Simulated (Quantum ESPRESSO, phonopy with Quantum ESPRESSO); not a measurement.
# Mass-defect estimate of the local vibrational mode of hydrogen on a fluorine site in KF

A hydride ion on a fluorine site in rocksalt KF vibrates well above the lattice modes and absorbs infrared light in a sharp line. The position of the line depends on the small mass of hydrogen and on how its bonding differs from that of fluorine. To read the bonding from the line, one must first know where the mode would lie if only the mass had changed. The estimate below uses moments of the host's vibrational spectrum. Its target is the root of the full Green's function equation for the same spectrum.

## One changed mass

Let the mass on one site fall from M to m = (1 − ε)M, with all force constants kept. In the harmonic approximation the equation of motion is that of the perfect crystal with an extra term εMω²**u**₀ on the impurity site. This perturbation has rank three. Cubic site symmetry makes the three directions independent and alike, so one scalar equation remains:

1 = εω² ∫ g(ω′) dω′ / (ω² − ω′²)

Here g is the partial phonon density of states of the fluorine site, normalised to one. Above the band the integrand can be expanded:

1/ε = 1 + ⟨ω²⟩/ω² + ⟨ω⁴⟩/ω⁴ + …

Keeping only the second moment gives

ω² = ⟨ω²⟩ ε/(1 − ε)

Keeping the fourth moment as well gives a quadratic in 1/ω².

A third estimate comes from the meaning of the second moment: M⟨ω²⟩ is the on-site force constant Φ, the restoring force per unit displacement when all other atoms are held still. Hydrogen in such a rigid cage has ω² = Φ/m = ⟨ω²⟩M/m.

## Moments of the host spectrum

| quantity | symbol | value | unit | origin |
| --- | --- | --- | --- | --- |
| mass of F | M | 19 | u | tabulated atomic mass |
| mass of H | m | 1.008 | u | tabulated atomic mass |
| upper edge of the host's (broadened) phonon density of states | ν~_max | 340 | cm⁻¹ | computed [1] |

[1] Computed: Quantum ESPRESSO runs, post-processed by phonopy 4.10.0, DFT LDA, scalar-relativistic, plane waves, GBRV ultrasoft pseudopotentials.

Constants: e = 1.6022×10⁻¹⁹ C; u = 1.6605×10⁻²⁷ kg; c = 2.9979×10⁸ m/s.

The host phonons are computed in the local density approximation (LDA). The fluorine spectrum is condensed here into eight bins.

Partial phonon density of states of F, normalised, in eight equal bins (computed: Quantum ESPRESSO runs, post-processed by phonopy 4.10.0, DFT LDA, scalar-relativistic, plane waves, GBRV ultrasoft pseudopotentials):

| centre (cm⁻¹) | weight |
| --- | --- |
| 21.2 | 0.00477 |
| 63.7 | 0.0300 |
| 106 | 0.0874 |
| 149 | 0.0528 |
| 191 | 0.296 |
| 234 | 0.379 |
| 276 | 0.111 |
| 319 | 0.0380 |

The moments were found by trapezoidal integration of ν̃²g and ν̃⁴g over the full curve, where ν̃ is the wavenumber. Their roots are

ν̃₂ = ⟨ν̃²⟩^(1/2) = 213.2 cm⁻¹

ν̃₄ = ⟨ν̃⁴⟩^(1/4) = 223.6 cm⁻¹

Sums over the bins reproduce both to about one percent.

The second moment fixes the force constant. With the factor 100 converting cm⁻¹ to m⁻¹,

ω₂ = 2πc × 100 × ν̃₂ = 2π × 2.9979×10⁸ × 100 × 213.2 = 4.016×10¹³ s⁻¹

M = 19.00 × 1.6605×10⁻²⁷ = 3.155×10⁻²⁶ kg

Φ = Mω₂² × 10⁻²⁰/e = 3.155×10⁻²⁶ × (4.016×10¹³)² × 10⁻²⁰/(1.6022×10⁻¹⁹) = 3.18 eV/Å²

The factor 10⁻²⁰/e converts N/m to eV/Å².

## Three estimates of the mode

The mass defect is

ε = 1 − m/M = 1 − 1.008/19.00 = 0.9469

The rigid cage gives

ν̃⁽⁰⁾ = ν̃₂ √(M/m) = 213.2 × √(19.00/1.008) = 925.6 cm⁻¹

This is far above the band, as the expansion requires:

ν̃⁽⁰⁾/ν̃_max = 925.6/340 = 2.72

The first term of the expansion gives

ν̃⁽¹⁾ = ν̃₂ √(ε/(1 − ε)) = 213.2 × √(0.9469/(1 − 0.9469)) = 900.3 cm⁻¹

With two terms the equation is

(1/ε − 1)ν̃⁴ − ν̃₂²ν̃² − ν̃₄⁴ = 0

The square root in its solution is

√(ν̃₂⁴ + 4(1/ε − 1)ν̃₄⁴) = √(213.2⁴ + 5.607×10⁸) = √(2.627×10⁹) = 51250 cm⁻²

and the positive root is

ν̃⁽²⁾ = √[(213.2² + 51250)/(2 × (1/0.9469 − 1))] = 928.6 cm⁻¹

| step | symbol | value | unit |
| --- | --- | --- | --- |
| root of the second moment ⟨ν̃²⟩ | ν~_2 | 213.2 | cm⁻¹ |
| fourth root of the fourth moment ⟨ν̃⁴⟩ | ν~_4 | 223.6 | cm⁻¹ |
| mass defect | ε | 0.9469 | – |
| on-site force constant | Φ | 3.18 | eV/Å² |
| rigid cage | ν~^(0) | 925.6 | cm⁻¹ |
| first term of the expansion | ν~^(1) | 900.3 | cm⁻¹ |
| two terms | ν~^(2) | 928.6 | cm⁻¹ |
| rigid-cage value over the top of the band | ν~^(0)/ν~_max | 2.72 | – |

## How far the full root can lie from these

All omitted terms of the expansion are positive, so the full root lies above both truncated values. It also lies above the rigid-cage value. The function 1/(1 − ω′²/ω²) is convex in ω′², so its average over g is at least its value at ⟨ω²⟩, and that value alone would give exactly the rigid-cage frequency. Physically, the neighbours recoil against the hydrogen and stiffen the mode slightly.

There is also a ceiling. Each higher moment is at most ω_max² times the one before it, and ω_max²/ω² is about 1/7. The omitted terms therefore add up to at most about a sixth of the fourth-moment term, which is 0.003 at the root: some 0.0005 in all. A fractional rise δ in frequency lowers the right-hand side of the expansion by about 0.12δ. The full root can thus exceed the two-term value by only about half a percent, or 5 cm⁻¹.

The slope of the same function gives the share p of the mode's kinetic energy carried by the impurity. With F(ω²) = ω²∫g(ω′)dω′/(ω² − ω′²),

p = (1 − ε)/(−ε²ω² dF/dω²)

Here p is within a few percent of one, which is why the rigid cage does so well.

## Committed values

As estimates of the full Green's function root for this computed host, the values and their errors are:

- **Rigid cage:** 926 cm⁻¹, +10/−1 cm⁻¹.
- **First term:** 900 cm⁻¹, +40/−0 cm⁻¹. The rigid-cage bound already shows it to be low by at least 25 cm⁻¹.
- **Two terms:** 929 cm⁻¹, +5/−1 cm⁻¹. This is the preferred answer for the mass-only mode.

The lower limits of 1 cm⁻¹ allow for rounding.

These bars do not cover the error of the host phonons. Every estimate scales with the host frequencies, so an error of 5 percent in these would move the mode by about 5 percent as well, or some 45 cm⁻¹.

Nor do the bars apply to a measured hydride line. Hydride ions in alkali halides are generally held by weaker force constants than the halide ions they replace, so the measured line should lie lower. Since frequency goes as the square root of Φ, a loss of one third in Φ would lower it by nearly a fifth, far more than the differences among the three estimates.

## Against the full Green's function

The reference is the root of the full equation, found by bisection with the same computed density of states.

| quantity | by hand | reference | unit | hand value less reference |
| --- | --- | --- | --- | --- |
| rigid cage | 925.6 | 929.4 (a) | cm⁻¹ | −3.8 (−0.4 %) |
| first term | 900.3 | 929.4 (a) | cm⁻¹ | −29 (−3.1 %) |
| two terms | 928.6 | 929.4 (a) | cm⁻¹ | −0.80 (−0.1 %) |

(a) Root of the Green's-function equation with the full partial density of states, by bisection.

All three bars held, but this tests only the approximations, since both sides share the same host phonons. The first term fails by 29 cm⁻¹, almost all of it from the missing fourth moment. The rigid cage is low because it leaves out the recoil of the neighbours.

The 0.80 cm⁻¹ miss of the two-term value flatters it, because the reference itself is slightly low. The ratio of each moment to the one before never falls along the series, so the full sum is at least a geometric series with the ratio of its first two terms. This sets a floor under the root:

ν̃² ≥ (ν̃⁽¹⁾)² + ν̃₄⁴/ν̃₂²

The floor lies about 30 cm⁻¹ above the first-term value, while the reference lies only 29 cm⁻¹ above it. Rounding of the printed inputs does not close this gap of about 1 cm⁻¹. A likely cause, though a conjecture, is the numerical normalisation of g: since the slope found earlier is 0.12, a loss of one or two parts in ten thousand would be enough.

The two-term value is therefore low by nearly 2 cm⁻¹ at least. The floor needs only the two moments already in hand, and could have been used from the start to move the preferred value up.

## What limits the estimate

For the mass-only mode the limiting input is ν̃₂, to which the result is nearly proportional: an error of 1 percent moves it by about 9 cm⁻¹, more than the whole miss of either better estimate. Such an error can come from the LDA forces and from the lattice constant at which they were taken. The starting structure came from the Crystallography Open Database, and relaxing it in LDA shortened the lattice constant by about 3.5 percent before the phonons were computed. The blurred band top matters little to a mode so far above it.

For a real hydride ion the limit is the assumption that the force constants stay those of fluorine. Size, bonding and charge commonly change them by tens of percent, and the full Green's function with only a mass change has the same fault. The frequency goes nearly as √Φ, so a softening of 10 percent lowers the mode by about 5 percent, or some 45 cm⁻¹, and one of 30 percent by about 150 cm⁻¹. The mass-only value is thus a baseline from which a measured line can reveal the change in bonding, and not a prediction of that line.

Wall times in the study that this comes from, which may hold more runs than are used here (Quantum ESPRESSO's pw.x, LDA, KF, cutoff 45 Ry), on shared hosts:

| run | atoms | k-mesh | supercell | hardware | runs | wall time |
| --- | --- | --- | --- | --- | --- | --- |
| SCF | 2 | 6×6×6 | – | 8 MPI ranks of Intel Xeon at 2.70GHz | 1 | 3.5 s |
| cell relaxation | 2 | 8×8×8 | – | 8 MPI ranks of Intel Xeon at 2.70GHz | 1 | 15 s |
| SCF | 2 | 8×8×8 | – | 8 MPI ranks of Intel Xeon at 2.70GHz | 6 | 3.1 to 4.1 s each |
| SCF | 54 in the unit cell | 2×2×2 | 3×3×3 | 4 MPI ranks of Intel Xeon at 2.70GHz | 4 | 22 to 24 min each |

[This study's Quantum ESPRESSO runs used version 7.5.]
